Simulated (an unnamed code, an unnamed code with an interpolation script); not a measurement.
# ZnCl2 (I-42d): what limits a Wannier interpolation of GW

Wanted: errors and cost of interpolated bands of ZnCl2 (I-42d) under coarser or faulty settings.

Calculated with the unnamed code; maximally localised Wannier functions, LDA, plane waves, PAW; PAW set soft_1.

This is a report of a sequence of runs, with most program output left out.

The database entry behind the starting cell has ideal inner coordinates that were not refined, so it need not match the best structure at ambient conditions.

## 1. The structure

It takes space group I-42d (No. 122, tetragonal). The conventional cell has a = 5.398 Å, b = 5.398 Å, c = 10.330 Å, α = 90.00°, β = 90.00°, γ = 90.00°. Nearest to Zn lie 4 Cl at 2.30 Å. Nearest to Cl lie 2 Zn at 2.30 Å. Farther neighbours and most contacts between anions are not listed.

The cell and positions come from the Crystallography Open Database and are kept as given unless a step says otherwise.

## 2. Wannier model on 8×8×8

Localised functions give a small Hamiltonian that interpolates between mesh points at no cost.

input.yaml reads:

```yaml
crystal:
  lattice:
    - [-2.699, 2.699, 5.165]
    - [2.699, -2.699, 5.165]
    - [2.699, 2.699, -5.165]
  atoms:
    - { symbol: Zn, position: [0.0, 0.0, 0.0] }
    - { symbol: Zn, position: [0.75, 0.25, 0.5] }
    - { symbol: Cl, position: [0.375, 0.375, 0.5] }
    - { symbol: Cl, position: [0.625, 0.125, 0.0] }
    - { symbol: Cl, position: [0.875, 0.875, 0.5] }
    - { symbol: Cl, position: [0.125, 0.625, 0.0] }
kpoints:
  mp_grid: { grid: [4, 4, 4] }
hamiltonian:
  xc: lda
  pseudopotentials: { kind: paw, paw: { folder: soft_1 }, xc_functional: pbe }
scf:
  occupations: { method: fixed }
  n_extra_bands: 80
output:
  wannier:
    kmesh: [8, 8, 8]
    projections: [{ species: Cl, l: p, shell: 3 }, { species: Zn, l: s, shell: 4 }]
    minimise: true
    write_hr: true
    seedname: w
    conv_tol: 1.0e-06
    max_iter: 20000
    stability_check: false
    disentanglement:
      window: [-3.17, 9.22]
      frozen_window: [-3.17, 6.22]
      conv_tol: 1.0e-08
```

Launch:

```sh
dft run input.yaml --threads 2 --pin off --max-ram 92160MiB --backend cuda --events-out ev --progress --plain --runs-dir out --devices 1 --max-vram 13GiB
```

Run time: 16 s. Hardware: 1 × NVIDIA H100 80GB HBM3 (shared by 6 runs) with 2 threads of AMD EPYC 7R13 (Zen 3), shared host; peak memory 1.9 GiB.

This step gave:

* gauge-invariant spread: 30.12 Å²
* diagonal spread: 0.02071 Å²
* off-diagonal spread: 0.8811 Å²
* total spread: 31.02 Å²
* least projectability: 0.5454
* localisation steps: 40
* disentanglement steps: 85
* r.m.s. interpolation error: 1.03e-4 eV
* r.m.s. error near the gap: 1.14e-4 eV

Near the gap the model misses directly solved bands by 0.1 meV r.m.s. and by 2 meV at most in the window tested. This tests the starting bands, not the corrections carried with them.

## 3. Wannier model on 4×4×4

input.yaml: that of step 2 with these lines changed.

```diff
@@ -22,3 +22,3 @@
   wannier:
-    kmesh: [8, 8, 8]
+    kmesh: [4, 4, 4]
     projections: [{ species: Cl, l: p, shell: 3 }, { species: Zn, l: s, shell: 4 }]
```

Elapsed: 5.8 s, on 1 × NVIDIA H100 80GB HBM3 (shared by 6 runs) with 2 threads; peak memory 1 GiB; 6.4 s of CPU time.

Numbers from this step:

```
gauge-invariant spread     : 28.15 Å²
diagonal spread            : 0.01286 Å²
off-diagonal spread        : 0.9826 Å²
total spread               : 29.14 Å²
least projectability       : 0.5454
localisation steps         : 19
disentanglement steps      : 33
r.m.s. interpolation error : 0.001576 eV
r.m.s. error near the gap  : 0.001615 eV
```

Near the gap the model misses directly solved bands by 1.6 meV r.m.s. and by 28 meV at most in the window tested. This tests the starting bands, not the corrections carried with them.

Frozen up to 4.98 eV; above it the model need not follow the bands. The electronic bands at the labelled points (eV, zero at the valence-band top; v1 is the highest filled band, c1 the lowest empty one):

```
     point     v4     v3     v2     v1    c1    c2
         Γ  -1.07  -0.06  -0.06   0.00  3.58  5.93
   halfway  -0.77  -0.59  -0.37  -0.15  4.55  5.87
         X  -0.44  -0.44  -0.30  -0.30  5.06  5.06
   halfway  -0.44  -0.44  -0.35  -0.35  5.07  5.07
         P  -0.41  -0.41  -0.41  -0.41  5.08  5.08
   halfway  -0.61  -0.54  -0.44  -0.34  5.00  5.60
         N  -0.72  -0.62  -0.46  -0.32  5.14  5.99
   halfway  -0.88  -0.63  -0.24  -0.12  4.32  6.02
         Γ  -1.07  -0.06  -0.06   0.00  3.58  5.93
   halfway  -0.99  -0.49  -0.24  -0.24  4.25  5.75
         M  -0.88  -0.88  -0.48  -0.48  5.24  5.24
   halfway  -0.96  -0.63  -0.55  -0.39  5.28  5.40
         S  -0.90  -0.66  -0.44  -0.28  5.30  5.76
jump to S0  -0.90  -0.66  -0.44  -0.28  5.30  5.76
   halfway  -0.83  -0.62  -0.30  -0.22  4.50  6.08
         Γ  -1.07  -0.06  -0.06   0.00  3.58  5.93
 jump to X  -0.44  -0.44  -0.30  -0.30  5.06  5.06
   halfway  -0.45  -0.45  -0.32  -0.32  5.10  5.10
         R  -0.49  -0.49  -0.36  -0.36  5.20  5.20
 jump to G  -0.49  -0.49  -0.36  -0.36  5.20  5.20
   halfway  -0.68  -0.68  -0.45  -0.45  5.37  5.37
         M  -0.88  -0.88  -0.48  -0.48  5.24  5.24
```

The same for Kohn-Sham, solved directly:

```
point     v4     v3     v2     v1    c1    c2
    Γ  -1.07  -0.06  -0.06   0.00  3.58  5.93
    X  -0.44  -0.44  -0.30  -0.30  5.03  5.03
    P  -0.41  -0.41  -0.41  -0.41  5.08  5.08
    N  -0.72  -0.62  -0.46  -0.32  5.14  5.92
    Γ  -1.07  -0.06  -0.06   0.00  3.58  5.93
    M  -0.88  -0.88  -0.48  -0.48  5.22  5.22
    S  -0.90  -0.66  -0.44  -0.28  5.25  5.75
   S0  -0.90  -0.66  -0.44  -0.28  5.25  5.75
    Γ  -1.07  -0.06  -0.06   0.00  3.58  5.93
    X  -0.44  -0.44  -0.30  -0.30  5.03  5.03
    R  -0.49  -0.49  -0.36  -0.36  5.16  5.16
    G  -0.49  -0.49  -0.36  -0.36  5.16  5.16
    M  -0.88  -0.88  -0.48  -0.48  5.22  5.22
```

## 4. A faulty Wannier input

input.yaml: that of step 3 with these lines changed.

```diff
@@ -31,4 +31,4 @@
     disentanglement:
-      window: [-3.17, 9.22]
-      frozen_window: [-3.17, 6.22]
+      window: [-4.41, 7.98]
+      frozen_window: [-4.41, 4.98]
       conv_tol: 1.0e-08
```

Elapsed: 4.5 s, on 1 × NVIDIA H100 80GB HBM3 (shared by 6 runs) with 2 threads; peak memory 1.1 GiB.

The run ended with an error after its SCF cycle had converged; no result of it is taken.

The fault put into this input: windows typed from the Fermi level.

## 5. G0W0: 4×4×4 mesh, 627 empty bands, screening to 150 eV, PAW set soft_1 files

Now the one-shot GW correction: screening in the RPA, then the self-energy of the levels asked for.

This step: G0W0 on LDA, plane waves, PAW; PAW set soft_1.

input.yaml, the sections that differ from step 4:

```yaml
scf:
  occupations: { method: fixed }
gw:
  n_empty_bands: 627
  ecut_chi: 150.0
  qp_bands: [v12, c1]
  screening: { model: contour_deformation }
# crystal, kpoints, hamiltonian: as in step 4
# output: removed
```

Run time: 57 s. Hardware: 1 × NVIDIA H100 80GB HBM3 (shared by 6 runs) with 2 threads; peak memory 1.9 GiB.

The G0W0 gap on the mesh is 6.093 eV.

## 6. G0W0: 2×2×2 mesh, 627 empty bands, screening to 150 eV, PAW set soft_1 files

input.yaml: that of step 5 with these lines changed.

```diff
@@ -13,3 +13,3 @@
 kpoints:
-  mp_grid: { grid: [4, 4, 4] }
+  mp_grid: { grid: [2, 2, 2] }
 hamiltonian:
```

The job ended after 14 s (1 × NVIDIA H100 80GB HBM3 (shared by 6 runs) with 2 threads; peak memory 1.4 GiB).

The G0W0 gap on the mesh is 6.069 eV.

## 7. G0W0: 4×4×4 mesh, 291 empty bands, screening to 90 eV, PAW set soft_1 files

input.yaml: that of step 6 with these lines changed.

```diff
@@ -13,3 +13,3 @@
 kpoints:
-  mp_grid: { grid: [2, 2, 2] }
+  mp_grid: { grid: [4, 4, 4] }
 hamiltonian:
@@ -20,4 +20,4 @@
 gw:
-  n_empty_bands: 627
-  ecut_chi: 150.0
+  n_empty_bands: 291
+  ecut_chi: 90
   qp_bands: [v12, c1]
```

Run time: 38 s. Hardware: 1 × NVIDIA H100 80GB HBM3 (shared by 6 runs) with 2 threads; peak memory 1.4 GiB; 43 s of CPU time.

The G0W0 gap on the mesh is 6.050 eV.

## 8. G0W0: 4×4×4 mesh, 627 empty bands, screening to 150 eV, plasmon pole, PAW set soft_1 files

input.yaml: that of step 7 with these lines changed.

```diff
@@ -20,5 +20,5 @@
 gw:
-  n_empty_bands: 291
-  ecut_chi: 90
+  n_empty_bands: 627
+  ecut_chi: 150.0
   qp_bands: [v12, c1]
-  screening: { model: contour_deformation }
+  screening: { model: godby_needs }
```

It took 4.2 min on 1 × NVIDIA H100 80GB HBM3 (shared by 6 runs) with 2 threads; peak memory 5.6 GiB; 7 min of CPU time.

The G0W0 gap on the mesh is 6.111 eV.

## 9. Interpolated results

Times are wall times on 1 × NVIDIA H100 80GB HBM3 (shared by 6 runs) with 2 threads of AMD EPYC 7R13 (Zen 3), shared host, good to a factor of about two.

```
GW mesh  empty bands  cutoff (eV)            frequency  gap on mesh (eV)  gap over zone (eV)  direct gap (eV)  valence width (eV)  GW time
  4×4×4          627          150  contour deformation             6.093               6.093            6.093               4.187     57 s
  2×2×2          627          150  contour deformation             6.069               6.072            6.072               4.205     14 s
  4×4×4          291           90  contour deformation             6.050               6.050            6.050               4.278     38 s
  4×4×4          627          150         plasmon pole             6.111               6.111            6.111               4.341  4.2 min
```

## 10. Summary of results

| Quantity | Value |
| --- | --- |
| 4×4×4 mesh, 627 empty bands, screening to 150 eV, PAW set soft_1 files | 6.09 eV |
| 2×2×2 mesh, 627 empty bands, screening to 150 eV, PAW set soft_1 files | 6.07 eV |
| 4×4×4 mesh, 291 empty bands, screening to 90 eV, PAW set soft_1 files | 6.05 eV |
| 4×4×4 mesh, 627 empty bands, screening to 150 eV, plasmon pole, PAW set soft_1 files | 6.11 eV |

**Reading.** The largest change, −0.04 eV in the gap over the zone, comes with 4×4×4 mesh, 291 empty bands, screening to 90 eV, PAW set soft_1 files. The first run is a reference, not a converged one, and where a row moves several settings no single cause can be named. Rows on another GW mesh add that mesh's corrections to the bands of the one model. Coarser Wannier mesh (4×4×4): the miss near the gap goes from under 1 (the model on 8×8×8) to 2 meV and the total spread from 31.0 to 29.1 Å². With 2×2×2 mesh, 627 empty bands, screening to 150 eV, PAW set soft_1 files the gap over the zone moves by −0.02 eV and that on the mesh by −0.02 eV. With 4×4×4 mesh, 291 empty bands, screening to 90 eV, PAW set soft_1 files the gap over the zone moves by −0.04 eV and that on the mesh by −0.04 eV. With 4×4×4 mesh, 627 empty bands, screening to 150 eV, plasmon pole, PAW set soft_1 files the gap over the zone moves by +0.02 eV and that on the mesh by +0.02 eV. Gaps over the zone and on the mesh differ where an edge lies off the mesh, or where a GW run starts from another density: the starting gap over the zone is 3.576 eV, on the GW meshes it is 3.576 eV and 3.573 eV. A d shell, filled or nearly so, lies near the gap. One-shot GW converges very slowly in bands there, not always from below, and on a semilocal start the gap tends to come out low; starts rich in exact exchange can overshoot instead.

[Paths, hosts, dates, memory and timing lines, banners, echoed tables and standing remarks are left out of the program output.]

[Logs are printed without paths, hosts, clocks, repeated set-up lines and the standing remarks that a program may print on its own settings, such as how far it seeks lower states.]

[Runs of the session that timed out or met a known fault of the program may be left out.]

[Hosts, paths, dates, database ids (printed as entryN), source tags and the programs' standing remarks are cut or masked in the printed files.]
